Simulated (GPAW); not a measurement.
# Cost against accuracy in the optics of TlBr

Settings are changed, step by step, from a base run on TlBr.

Calculated with GPAW 26.7.0; DFT, LDA, plane-wave PAW (GPAW data sets), scalar-relativistic, RPA, optical limit.

### 1. Set-up

The structure is cubic, space group Pm-3m (No. 221). The conventional cell has a = 3.980 Å, b = 3.980 Å, c = 3.980 Å, α = 90.00°, β = 90.00°, γ = 90.00°. Tl has 8 Br at 3.45 Å nearest. Br has 8 Tl at 3.45 Å nearest. Farther neighbours and most contacts between anions are not listed.

Structure file:

```cif
data_structure
_symmetry_space_group_name_H-M 'P 1'
_symmetry_Int_Tables_number 1
_cell_length_a 3.9800
_cell_length_b 3.9800
_cell_length_c 3.9800
_cell_angle_alpha 90.000
_cell_angle_beta 90.000
_cell_angle_gamma 90.000
_cell_volume 63.04
loop_
_atom_site_label
_atom_site_type_symbol
_atom_site_fract_x
_atom_site_fract_y
_atom_site_fract_z
_atom_site_occupancy
Tl1 Tl 0.00000 0.00000 0.00000 1
Br2 Br 0.50000 0.50000 0.50000 1
```

### 2. Ground state

The self-consistent density comes first; it also tells whether there is a gap, which decides the occupations and the need for a Drude term.

This step: DFT, LDA, plane-wave PAW (GPAW data sets), scalar-relativistic, ground state (GPAW 26.7.0).

Input file gs.py:

```python
from ase import Atoms
from ase.dft.bandgap import bandgap
from gpaw import GPAW, PW, FermiDirac

atoms = Atoms(['Tl', 'Br'],
              cell=[[3.980000000000, 0.000000000000, 0.000000000000],
                    [0.000000000000, 3.980000000000, 0.000000000000],
                    [0.000000000000, 0.000000000000, 3.980000000000]],
              scaled_positions=[[0.000000000000, 0.000000000000, 0.000000000000],
                                [0.500000000000, 0.500000000000, 0.500000000000]],
              pbc=[True, True, True])
atoms.calc = GPAW(mode=PW(450), xc='LDA', kpts={'size': (6, 6, 6), 'gamma': True},
                  occupations=FermiDirac(0.05), maxiter=150, txt='gs.txt')
print('energy (eV)', atoms.get_potential_energy())
print('Fermi level (eV)', atoms.calc.get_fermi_level())
print('valence electrons', atoms.calc.get_number_of_electrons())
print('gap (eV)', bandgap(atoms.calc, output=None)[0])
print('direct gap (eV)', bandgap(atoms.calc, direct=True, output=None)[0])
atoms.calc.write('gs.gpw')
```

On the command line:

```console
$ OMP_NUM_THREADS=1 python gs.py
```

Numbers of over 12 decimals in the logs are rounded to 6 here.

Output:

```text
__  _  _
 | _ |_)|_||  |
 |__||  | ||/\| - 26.7.0

Versions:
  Python: 3.12.14
  ASE:    3.29.0
  Numpy:  2.5.5
  Scipy:  1.18.1
  Libxc:  7.0.0

Input parameters:
  mode=PW(ecut=450.000000),
  kpts=MonkhorstPack(size=(6, 6, 6), gamma=True),
  maxiter=150,
  occupations=Occupations(name='fermi-dirac', width=0.05, fixmagmom=False),
  xc=XC(name='LDA')

Diagonalizing LCAO Hamiltonian
Converting LCAO to pw mode
[...]
|          2 |        -7.227 |     2.000 |
|          3 |        -7.050 |     2.000 |
[...]
|         11 |         9.844 |     0.000 |
|         12 |         9.844 |     0.000 |

Gap: 1.627 eV
Transition (v -> c):
  (s=0, k=10, n=9, [0.50, 0.00, 0.00]) -> (s=0, k=10, n=10, [0.50, 0.00, 0.00])
No difference between direct/indirect transitions

--- standard output ---
energy (eV) -6.724197
Fermi level (eV) 3.623550
valence electrons 20.0
gap (eV) 1.627456
direct gap (eV) 1.627456
[key lines of the parts left out:]
Converged in 8 steps
Free energy:      -6.724197
dipole moment: (-16.544545, -16.544545, -16.544545)  # |e|*Ang
```

It took 3.9 s on 1 thread of Arm Neoverse V2, shared host; peak memory 0.14 GiB.

This step gave:

```
energy                 : -6.724 eV
Fermi energy           : 3.624 eV
gap on the k-mesh      : 1.627 eV
direct gap on the mesh : 1.627 eV
electrons              : 20
```

There is a gap, 1.63 eV on this mesh (points off the mesh can give less), so no carriers' term is needed.

### 3. Bands for the response

The response needs many more empty bands than the density does.

This step: DFT, LDA, plane-wave PAW (GPAW data sets), scalar-relativistic, bands at fixed density (GPAW 26.7.0).

Input file nscf.py:

```python
from ase.dft.bandgap import bandgap
from gpaw import GPAW, FermiDirac

calc = GPAW('gs.gpw').fixed_density(kpts={'size': (10, 10, 10), 'gamma': True}, nbands=48, convergence={'bands': 42},
                                    occupations=FermiDirac(0.001), txt='nscf.txt')
print('gap (eV)', bandgap(calc, output=None)[0])
print('direct gap (eV)', bandgap(calc, direct=True, output=None)[0])
print('top band over the Fermi level (eV)', min(calc.get_eigenvalues(kpt=k)[41] for k in range(len(calc.get_ibz_k_points()))) - calc.get_fermi_level())
calc.write('full.gpw', mode='all')
```

On the command line:

```console
$ OMP_NUM_THREADS=1 python nscf.py
```

Output:

```text
Diagonalizing LCAO Hamiltonian
Converting LCAO to pw mode
convergence criteria:
- Maximum integral of absolute [eigenst]ate change: 4e-08 eV^2 / valence electron
maximum number of iterations: 150

SCF iterations
|iter     |      energy | eigst |  dens |
|iter:   1||             | +3.64 |       |
|iter:   2||             | +2.28 |       |
|iter:   3||             | +1.32 |       |
[...]
|iter:  13||             | -6.98 |       |
|iter:  14||             | -7.36 |       |
|iter:  15||             | -7.84c|       |
SCF steps: 15
  __  _  _
 | _ |_)|_||  |
 |__||  | ||/\| - 26.7.0

Versions:
  Python: 3.12.14
  ASE:    3.29.0
  Numpy:  2.5.5
  Scipy:  1.18.1
  Libxc:  7.0.0

Input parameters:
  mode=PW(ecut=450.000000),
  convergence={'bands': 42},
  gpts=array([20, 20, 20]),
  kpts=MonkhorstPack(size=(10, 10, 10), gamma=True),
  maxiter=150,
  nbands=48,
  occupations=Occupations(name='fermi-dirac', width=0.001, fixmagmom=False),
  parallel={},
  xc=XC(name='LDA')

--- standard output ---
gap (eV) 1.627456
direct gap (eV) 1.627456
top band over the Fermi level (eV) 30.891001
```

It took 57 s on 1 thread; peak memory 0.21 GiB.

### 4. Dielectric function, RPA

Transitions between filled and empty bands, summed over the zone, give the optical response, so mesh, band count and broadening shape it.

The induced potential is part of this response.

This step: DFT, LDA, plane-wave PAW (GPAW data sets), scalar-relativistic, RPA, optical limit (GPAW 26.7.0).

Input file df.py:

```python
from gpaw.response.df import DielectricFunction

df = DielectricFunction('full.gpw', frequencies={'type': 'nonlinear', 'domega0': 0.03, 'omega2': 8},
                        ecut=80,
                        eta=0.1,
                        nbands=42,
                        txt='df.txt')
for direction in ['x']:
    df.get_dielectric_function(xc='RPA', direction=direction, filename=f'df_{direction}.csv')
```

On the command line:

```console
$ OMP_NUM_THREADS=1 python df.py
```

Output:

```text
Using integrator: PointIntegrator
NonLinearFrequencyDescriptor(from 0.000 to 49.845 eV, 465 points)
Nonperiodic BCs:  [False False False]
Using integrator: PointIntegrator
NonLinearFrequencyDescriptor(from 0.000 to 49.845 eV, 465 points)
Nonperiodic BCs:  [False False False]

Calculating chi0 body with:
    Ground state adapter containing:
    Number of spins: 1
    Number of kpoints: 1000
    Number of irreducible kpoints: 56
    Number of completely occupied states: 10
    Number of partially occupied states: 10

    Linear response parametrization:
    q_c: [0.0, 0.0, 0.0]
[...]
Calculating chi0 optical extensions with:
    Ground state adapter containing:
    Number of spins: 1
    Number of kpoints: 1000
    Number of irreducible kpoints: 56
    Number of completely occupied states: 10
    Number of partially occupied states: 10

    Linear response parametrization:
    Number of frequency points: 465
    Planewave cutoff: 80.0
    Number of bands: 42
    Number of planewaves: 93
    Broadening (eta): 0.1
Integrating chi0 head and wings.

Symmetries of q_c:
    Direct symmetries (Uq -> q): 48
    Indirect symmetries (TUq -> q): 0
In total 48 allowed symmetries.

56 groups of equivalent kpoints. 94.400000% reduction.

Integral kind: spectral function wings
```

The job ended after 8.7 s (1 thread; peak memory 0.4 GiB).

This step gave:

- electronic dielectric constant ε∞, mean over x, y and z (by symmetry where fewer were run): 6.041
- main peak of Im epsilon, first axis: 4.822 eV

The Im ε, E ∥ x has structure finer than the step of the table below, so its rows give means over 1 eV, whole bins alone (the curve runs from 0 to 19.9 eV). Peaks (eV: height): 3.7: 8.50, 4.8: 12.4, 9.8: 2.72.

Values under the direct gap are tails of Lorentzian lines. The Im ε, E ∥ x by photon energy; means over each step:

| photon energy (eV) | Im ε, E ∥ x |
| --- | --- |
| 1 | 0.102 |
| 2 | 0.880 |
| 3 | 3.01 |
| 4 | 7.61 |
| 5 | 9.03 |
| 6 | 4.52 |
| 7 | 3.19 |
| 8 | 1.53 |
| 9 | 2.14 |
| 10 | 1.73 |
| 11 | 1.16 |
| 12 | 1.06 |
| 13 | 1.10 |
| 14 | 1.15 |
| 15 | 1.000 |
| 16 | 1.17 |
| 17 | 0.600 |
| 18 | 0.414 |
| 19 | 0.419 |

### 5. Coarser mesh, 6×6×6

A change of the response mesh tests the sum over the zone.

This step: DFT, LDA, plane-wave PAW (GPAW data sets), scalar-relativistic, bands at fixed density (GPAW 26.7.0).

Edit nscf.py of step 3 so:

```diff
@@ -3,3 +3,3 @@
 
-calc = GPAW('gs.gpw').fixed_density(kpts={'size': (10, 10, 10), 'gamma': True}, nbands=48, convergence={'bands': 42},
+calc = GPAW('gs.gpw').fixed_density(kpts={'size': (6, 6, 6), 'gamma': True}, nbands=48, convergence={'bands': 42},
                                     occupations=FermiDirac(0.001), txt='nscf.txt')
```

On the command line:

```console
$ OMP_NUM_THREADS=1 python nscf.py
```

Output:

```text
Diagonalizing LCAO Hamiltonian
Converting LCAO to pw mode
convergence criteria:
- Maximum integral of absolute [eigenst]ate change: 4e-08 eV^2 / valence electron
maximum number of iterations: 150

SCF iterations
|iter     |      energy | eigst |  dens |
|iter:   1||             | +3.64 |       |
|iter:   2||             | +2.28 |       |
|iter:   3||             | +1.31 |       |
[...]
|iter:  13||             | -6.94 |       |
|iter:  14||             | -7.39 |       |
|iter:  15||             | -7.87c|       |
SCF steps: 15
  __  _  _
 | _ |_)|_||  |
 |__||  | ||/\| - 26.7.0

Versions:
  Python: 3.12.14
  ASE:    3.29.0
  Numpy:  2.5.5
  Scipy:  1.18.1
  Libxc:  7.0.0

Input parameters:
  mode=PW(ecut=450.000000),
  convergence={'bands': 42},
  gpts=array([20, 20, 20]),
  kpts=MonkhorstPack(size=(6, 6, 6), gamma=True),
  maxiter=150,
  nbands=48,
  occupations=Occupations(name='fermi-dirac', width=0.001, fixmagmom=False),
  parallel={},
  xc=XC(name='LDA')

--- standard output ---
gap (eV) 1.627456
direct gap (eV) 1.627456
top band over the Fermi level (eV) 30.934932
```

Run time: 21 s. Hardware: 1 thread; peak memory 0.16 GiB.

Against step 3 (now k-mesh 6×6×6), the gap on the k-mesh stays at 1.63 eV.

### 6. Dielectric function on the coarser mesh, 6×6×6

The spectrum is a sum over the zone, so the mesh is the first thing to converge.

This step: DFT, LDA, plane-wave PAW (GPAW data sets), scalar-relativistic, RPA, optical limit (GPAW 26.7.0).

df.py is that of step 4.

On the command line:

```console
$ OMP_NUM_THREADS=1 python df.py
```

Output:

```text
Using integrator: PointIntegrator
NonLinearFrequencyDescriptor(from 0.000 to 49.845 eV, 465 points)
Nonperiodic BCs:  [False False False]
Using integrator: PointIntegrator
NonLinearFrequencyDescriptor(from 0.000 to 49.845 eV, 465 points)
Nonperiodic BCs:  [False False False]

Calculating chi0 body with:
    Ground state adapter containing:
    Number of spins: 1
    Number of kpoints: 216
    Number of irreducible kpoints: 20
    Number of completely occupied states: 10
    Number of partially occupied states: 10

    Linear response parametrization:
    q_c: [0.0, 0.0, 0.0]
[...]
Calculating chi0 optical extensions with:
    Ground state adapter containing:
    Number of spins: 1
    Number of kpoints: 216
    Number of irreducible kpoints: 20
    Number of completely occupied states: 10
    Number of partially occupied states: 10

    Linear response parametrization:
    Number of frequency points: 465
    Planewave cutoff: 80.0
    Number of bands: 42
    Number of planewaves: 93
    Broadening (eta): 0.1
Integrating chi0 head and wings.

Symmetries of q_c:
    Direct symmetries (Uq -> q): 48
    Indirect symmetries (TUq -> q): 0
In total 48 allowed symmetries.

20 groups of equivalent kpoints. 90.740741% reduction.

Integral kind: spectral function wings
```

Elapsed: 5.1 s, on 1 thread; peak memory 0.4 GiB.

This step gave:

- electronic dielectric constant ε∞, mean over x, y and z (by symmetry where fewer were run): 6.264
- centre of weight of the strongest loss peak in the window: 17.20 eV

The sum runs over mesh points 0.26 Å⁻¹ apart with no interpolation, so peaks are partly noise of the mesh and static values carry its error.

The Im ε has structure finer than the step of the table below, so its rows give means over 0.5 eV, whole bins alone (the curve runs from 0 to 19.9 eV). Peaks (eV: height): base run 3.68: 8.50, 4.84: 12.4, 9.75: 2.72; dielectric function on the coarser mesh, 6×6×6 1.63: 2.84, 2.43: 3.27, 3.34: 9.96, 3.89: 10.6, 4.89: 14.0, 5.56: 7.11, 6.55: 5.52.

The runs together. The Im ε by photon energy; means over each step:

| photon energy (eV) | base run | dielectric function on the coarser mesh, 6×6×6 |
| --- | --- | --- |
| 0.5 | 0.0311 | 0.0429 |
| 1.0 | 0.0805 | 0.137 |
| 1.5 | 0.392 | 1.32 |
| 2.0 | 0.661 | 0.715 |
| 2.5 | 2.23 | 1.85 |
| 3.0 | 2.97 | 2.54 |
| 3.5 | 5.28 | 5.95 |
| 4.0 | 6.93 | 7.65 |
| 4.5 | 9.86 | 8.19 |
| 5.0 | 9.38 | 10.9 |
| 5.5 | 5.98 | 6.00 |
| 6.0 | 4.69 | 3.80 |
| 6.5 | 3.82 | 4.63 |
| 7.0 | 3.23 | 2.92 |
| 7.5 | 2.03 | 1.67 |
| 8.0 | 1.29 | 1.50 |
| 8.5 | 1.99 | 2.21 |
| 9.0 | 2.08 | 2.23 |
| 9.5 | 2.23 | 1.81 |
| 10.0 | 1.79 | 1.78 |
| 10.5 | 1.22 | 1.57 |
| 11.0 | 1.11 | 1.08 |
| 11.5 | 1.26 | 0.954 |
| 12.0 | 0.970 | 1.05 |
| 12.5 | 0.939 | 0.993 |
| 13.0 | 1.03 | 1.15 |
| 13.5 | 1.37 | 1.32 |
| 14.0 | 1.06 | 0.982 |
| 14.5 | 1.08 | 1.07 |
| 15.0 | 0.988 | 1.00 |
| 15.5 | 0.991 | 1.08 |
| 16.0 | 1.22 | 1.24 |
| 16.5 | 1.02 | 0.989 |
| 17.0 | 0.545 | 0.462 |
| 17.5 | 0.433 | 0.446 |
| 18.0 | 0.423 | 0.438 |
| 18.5 | 0.436 | 0.468 |
| 19.0 | 0.409 | 0.437 |
| 19.5 | 0.398 | 0.414 |

ε∞ goes from 6.04 to 6.26, in 40 % of the base run's time with the bands' step included (this step alone took 5.1 s, against 8.7 s).

### 7. Summary of results

* electronic dielectric constant ε∞, mean over x, y and z (by symmetry where fewer were run) (RPA): 6.04
* main peak of Im epsilon, first axis: 4.82 eV

In words: ε∞ moves in “dielectric function on the coarser mesh, 6×6×6” (+4 %). On the mesh the gap is 1.63 eV and the least direct gap 1.63 eV. Excitons and phonon-assisted transitions are missing; LDA gaps are as a rule too small, which pulls the onset down and ε∞ up, while the missing spin-orbit coupling works the other way with such heavy atoms. Spin-orbit coupling is left out although heavy atoms are present. The sum runs over mesh points, so small or evenly spaced maxima can still be ripples of the mesh.

[Machine, clock and banner lines and Python warnings are left out of the logs.]

[Logs are printed without paths, hosts, clocks, repeated set-up lines and the standing remarks that a program may print on its own settings, such as how far it seeks lower states.]

[Hosts, paths, dates, database ids (printed as entryN), source tags and the programs' standing remarks are cut or masked in the printed files.]
